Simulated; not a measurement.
The system is Li2MnBr4, space group Imm2.

Symmetry: Imm2, No. 44, orthorhombic system. The conventional cell has a = 5.534 Å, b = 10.947 Å, c = 5.539 Å, α = 90.00°, β = 90.00°, γ = 90.00°. Li has 6 Br at 2.72 to 2.78 Å nearest. Nearest to Mn lie 6 Br at 2.60 to 2.83 Å. Br has 1 Mn at 2.60 Å and 4 Li at 2.77 to 2.78 Å nearest. Nearest to Br lie 2 Mn at 2.71 to 2.83 Å and 2 Li at 2.72 Å. Nearest to Br lie 2 Li at 2.75 Å and 2 Mn at 2.77 Å. Farther neighbours and most contacts between anions are not listed.

```
Li Mn Br
1.0
    -2.76721    5.47345    2.76966
     2.76721   -5.47345    2.76966
     5.53443   10.94690   -5.53932
Li Mn Br
4 2 8
Direct
  0.75718 0.50560 0.12579
  0.75718 0.50560 0.62579
  0.25402 0.50560 0.37421
  0.25402 0.50560 0.87421
  0.49220 0.99220 0.25000
  0.49220 0.99220 0.75000
  0.26691 0.00458 0.13117
  0.26691 0.00458 0.63116
  0.74225 0.00458 0.36884
  0.74225 0.00458 0.86884
  0.00288 0.50288 0.25000
  0.00288 0.50288 0.75000
  0.50131 0.50131 0.00000
  0.50131 0.50131 0.50000
```

Computed with an electronic-structure code: PBE with U = 4 eV on Mn d; plane-wave spin-polarised DFT, collinear, default PAW files, self-consistent single point. Run with cutoff 420 eV, 8×8×4 k-mesh, Fermi-Dirac occupations, smearing width 0.1 eV, search for lower states off, initial order antiferro q=(0,0,1/2) +-, supercell matrix ([1, 0, 0], [0, 1, 0], [0, 0, 2]), start orbitals matrices of the lowest run so far, PAW set soft 2, starting moments on Mn, summing to 0 μB. Functional: PBE with U = 4 eV on Mn d. The cell is a computed entry of a database, at its computed volume; whether it is the phase that this substance takes at low temperature was not checked, so the results belong to this structure alone. The program's own search for lower states was off in the run that this rests on.

Q: Give the site moment at this level of theory.

Opposed moments of equal size cancel, so the cell has no net moment. Symmetry leaves 5 kinds of site among the 14 atoms, and equivalent atoms carry values of equal size. Of the site moment by atom, the largest in size is 4.51 μB, on Mn5.

Site moment by atom:

| atom | site moment (μB) |
| --- | --- |
| Li1 | 0.00 |
| Li2 | 0.00 |
| Li3 | 0.00 |
| Li4 | 0.00 |
| Mn5 | 4.51 |
| Mn6 | -4.51 |
| Br7 | 0.01 |
| Br8 | -0.01 |
| Br9 | 0.01 |
| Br10 | -0.01 |
| Br11 | 0.03 |
| Br12 | -0.03 |
| Br13 | 0.00 |
| Br14 | 0.00 |

Cost of the run (SCF, PBE+U, spin-polarised, Li2MnBr4, 14 atoms, k-mesh 8×8×4, cutoff 420 eV): 61 s of wall time on 4 threads of Intel Xeon Platinum 8559C (Emerald Rapids), shared host.

[Logs and program files are shortened in this print: banners, set-up blocks, solver, clock and traceback lines can be left out without a mark of their own.]

[Logs are printed without paths, hosts, clocks, repeated set-up lines and the standing remarks that a program may print on its own settings, such as how far it seeks lower states.]

[Hosts, paths, dates, database ids (printed as entryN), source tags and the programs' standing remarks are cut or masked in the printed files.]

[Where a cell is said to come from a database of computed structures, the database is the Materials Project.]
